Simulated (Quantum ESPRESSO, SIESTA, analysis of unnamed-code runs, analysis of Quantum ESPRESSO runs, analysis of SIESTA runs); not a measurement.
# Levels of N_Si in SiC (F-43m), rung by rung (SIESTA and Quantum ESPRESSO), part 2 of 2

Question: at which Fermi levels does N_Si in SiC (F-43m) change its charge, and how much of the answer depends on the basis and the program? The model is a cell of 54 host atoms with 1 Si taken out and 1 N put in.

SIESTA and Quantum ESPRESSO ; SIESTA numerical-orbital DFT, PBEsol, DZP basis, PseudoDojo 0.4.1 potentials converted to PSML; charged supercells in a uniform background, point-charge correction with alignment at far sites.

So far. Step 2 (Band edges): The gap at this level is 1.23 eV. Step 3 (Relaxing each charge state): Against the host's sites the lattice moves most at charge +1 (0.20 Å); the smallest move among the states is 0.20 Å.

## 4. Corrections and levels

A charged cell interacts with its images and the background. The point-charge term, screened by the static dielectric constant, takes that out, and the potential far from the defect is aligned with the host's. Chemical potentials: C (diamond), N (N2 molecule) and Si (diamond), run alike.

By state, in eV; the first energy still holds the atoms taken out or put in:

| charge | moment (μB) | energy over the host, electrons at the valence top | point-charge term | potential shift at far sites | its spread | correction |
| --- | --- | --- | --- | --- | --- | --- |
| 0 | 1 | -160.006 | 0.000 | - | - | 0.000 |
| +1 | 0 | -161.653 | 0.241 | 0.120 | 0.060 | 0.361 |

Potentials at atomic sites for charge +1, some of the atoms; distances and the model charge refer to the site on which the defect was built:

| atom | distance from that site (Å) | potential less the host's (eV) | point-charge model (eV) |
| --- | --- | --- | --- |
| C36 | 1.687 | 0.381 | -0.351 |
| Si21 | 3.067 | 0.095 | -0.017 |
| Si33 | 3.072 | 0.096 | -0.017 |
| Si29 | 3.076 | 0.096 | -0.017 |
| C48 | 3.635 | 0.043 | 0.036 |
| C8 | 3.639 | 0.045 | 0.036 |
| Si43 | 4.381 | 0.188 | 0.081 |
| C20 | 4.767 | 0.272 | 0.067 |
| Si27 | 5.354 | 0.153 | 0.081 |
| Si37 | 5.357 | 0.183 | 0.081 |
| C10 | 5.682 | 0.136 | 0.084 |

Over the charge states the far sites scatter by a standard deviation of up to 0.06 eV about the model once its mean shift is taken off, which is the uncertainty of the alignment.

Limit set by the element alone; other compounds of these elements are not counted. Chemical potentials from the elements' reference states: C 0.00 eV, Si -0.50 eV, N 0.00 eV. Formation energies (C-rich), with the Fermi level at the valence top and at the conduction bottom (gap 1.23 eV):

| charge | at valence top (eV) | at conduction bottom (eV) | correction included (eV) |
| --- | --- | --- | --- |
| +1 | 3.75 | 4.98 | 0.36 |
| 0 | 5.03 | 5.03 | 0.00 |

| Fermi level (eV) | lowest formation energy (eV) |
| --- | --- |
| 0.00 | 3.75 |
| 0.11 | 3.86 |
| 0.22 | 3.97 |
| 0.34 | 4.09 |
| 0.45 | 4.20 |
| 0.56 | 4.31 |
| 0.67 | 4.42 |
| 0.79 | 4.53 |
| 0.90 | 4.65 |
| 1.01 | 4.76 |
| 1.12 | 4.87 |
| 1.23 | 4.98 |

Limit set by the element alone; other compounds of these elements are not counted. Chemical potentials from the elements' reference states: Si 0.00 eV, C -0.50 eV, N 0.00 eV. Formation energy by charge state (Si-rich; gap 1.23 eV):

| charge | at valence top (eV) | at conduction bottom (eV) | correction included (eV) |
| --- | --- | --- | --- |
| +1 | 4.25 | 5.48 | 0.36 |
| 0 | 5.53 | 5.53 | 0.00 |

```csv
Fermi level (eV),lowest formation energy (eV)
0.00,4.25
0.11,4.36
0.22,4.47
0.34,4.59
0.45,4.70
0.56,4.81
0.67,4.92
0.79,5.03
0.90,5.15
1.01,5.26
1.12,5.37
1.23,5.48
```

So at this level: (+1/0) at 1.29 eV (1.65 without the correction), in a gap of 1.23 eV. (+1/0) lies outside the gap, so the charge beyond is not the lowest at any Fermi level in the gap, within the error of the correction.

## 5. Quantum ESPRESSO, plane waves, PBEsol, 2×2×2

The same functional and the same PseudoDojo potentials in plane waves, on the same structures: what changes is the basis alone.

pw.in

```
&CONTROL
  calculation = 'scf'
  prefix = 'pwscf'
  outdir = './tmp'
  pseudo_dir = './pseudo'
  tprnfor = .true.
  disk_io = 'low'
/
&SYSTEM
  ibrav = 0
  nat = 54
  ntyp = 3
  ecutwfc = 84
  nbnd = 112
  occupations = 'smearing'
  smearing = 'fd'
  degauss = 0.00073499
  tot_charge = 1
  nosym = .true.
/
&ELECTRONS
  conv_thr = 5d-08
  electron_maxstep = 100
  mixing_beta = 0.5
/
ATOMIC_SPECIES
Si    28.0850 Si.upf
C     12.0110 C.upf
N     14.0070 N.upf
CELL_PARAMETERS angstrom
   0.0000030000    6.5644080000    6.5644080000
   6.5644080000    0.0000030000    6.5644080000
   6.5644080000    6.5644080000    0.0000030000
ATOMIC_POSITIONS crystal
Si    -0.0001768630   -0.0001992565    0.0004883915
C      0.0833708654    0.0832841858    0.0830693910
[... 15 atom lines left out ...]
C      0.1101788527    0.7406481793    0.7415037024
[... 4 atom lines left out ...]
Si     0.3309080577   -0.0009428869    0.6643824548
[... 6 atom lines left out ...]
C      0.4074249856    0.4429503683    0.7413167854
[... 3 atom lines left out ...]
C      0.4081651135    0.7406357639    0.4434618388
N      0.3334053125    0.6660747623    0.6670311323
C      0.4077470336    0.7402262149    0.7413004935
[... 17 atom lines left out ...]
C      0.7500356278    0.7498171769    0.7500836138
K_POINTS automatic
2 2 2 1 1 1
```

pp_potential.in

```
&INPUTPP
  prefix = 'pwscf'
  outdir = './tmp'
  filplot = 'potential.dat'
  plot_num = 11
/
&PLOT
  nfile = 1
  filepp(1) = 'potential.dat'
  iflag = 3
  output_format = 6
  fileout = 'potential.cube'
/
```

Command:

```console
OMP_NUM_THREADS=1 pw.x -in pw.in > pw.out
OMP_NUM_THREADS=1 pp.x -in pp_potential.in > pp_potential.out
```

On the kept structures the largest force at this level is 0.11 eV/Å, so they are close to rest here too.

At charge 0 filled and empty levels, counted over both spins and all k-points, touch or overlap: the last carrier shares a level or a band, or the held moment keeps an electron of one spin above an empty level of the other.

By state, in eV; the first energy still holds the atoms taken out or put in:

| charge | moment (μB) | energy over the host, electrons at the valence top | point-charge term | potential shift at far sites | its spread | correction |
| --- | --- | --- | --- | --- | --- | --- |
| 0 | 1 | -159.753 | 0.000 | - | - | 0.000 |
| +1 | 0 | -161.171 | 0.241 | -0.102 | 0.061 | 0.140 |

Against the first level the gap goes from 1.23 to 1.25 eV, and the level that moves most, (+1/0), from 1.29 to 1.28 eV.

## 6. Side by side

Gap and levels in eV, each above its own valence top:

| level of method | gap | (+1/0) | runs |
| --- | --- | --- | --- |
| SIESTA, PBEsol, DZP, 2×2×2 | 1.23 | 1.29 | relaxations |
| Quantum ESPRESSO, plane waves, PBEsol, 2×2×2 | 1.25 | 1.28 | single points |

Values below zero or above the gap of their row lie outside the gap.

## 7. Results

| Quantity | Value |
| --- | --- |
| gap of the host (SIESTA, PBEsol) | 1.23 eV |
| largest difference in a level, orbitals against plane waves | 0.01 eV |
| difference in the gap, orbitals less plane waves | -0.02 eV |
| level (plus 1/0), SIESTA, PBEsol, DZP, 2×2×2 | 1.29 eV above the valence top, near a band edge before or after the correction |

**Reading.** At the level trusted most (SIESTA, PBEsol, DZP, 2×2×2) no transition falls inside the gap of 1.23 eV: charge +1 is lowest across it. Orbitals and plane waves agree on the levels within 0.01 eV ((+1/0) differs most) and on the gap within 0.02 eV, so the orbital basis serves for these levels. Of the charges placed (0 and +1), +1 is the lowest from 0.02 eV above the valence top to 0.02 eV below the conduction bottom, a gap of 1.23 eV. (+1/0) reaches a band edge before or after the correction; the carrier may then sit in a band, where the point-charge correction doesn't apply and the value depends on how these k-points fill the band, which is not corrected here. Only the charges 0 and +1 were placed; others may be stable too. Compounds of N with the host's elements are not counted; they lower the chemical potential of the dopant and raise these formation energies. Keep in mind: PBEsol makes the gap too small and tends to spread out bound carriers; where a gas molecule sets a chemical potential or the host's formation energy, its binding is uncorrected.

[Logs are printed without paths, hosts, clocks, repeated set-up lines and the standing remarks that a program may print on its own settings, such as how far it seeks lower states.]

[Hosts, paths, dates, database ids (printed as entryN), source tags and the programs' standing remarks are cut or masked in the printed files.]

[For some hosts the program warned that the k-mesh of the response run may be too coarse for force constants and the static dielectric constant; such warnings are not shown here.]

[Charge tables in the logs are Mulliken or Hirshfeld populations, whose sizes and signs can differ; where basis functions stand at a vacancy, SIESTA counts their charge against the missing atom's valence.]

[In relaxation paths of CP2K, step 0 can be the structure after the first move, since the trajectory file begins there, and the last row can be the final structure solved once more.]

[This study's Quantum ESPRESSO runs used version 7.5.]
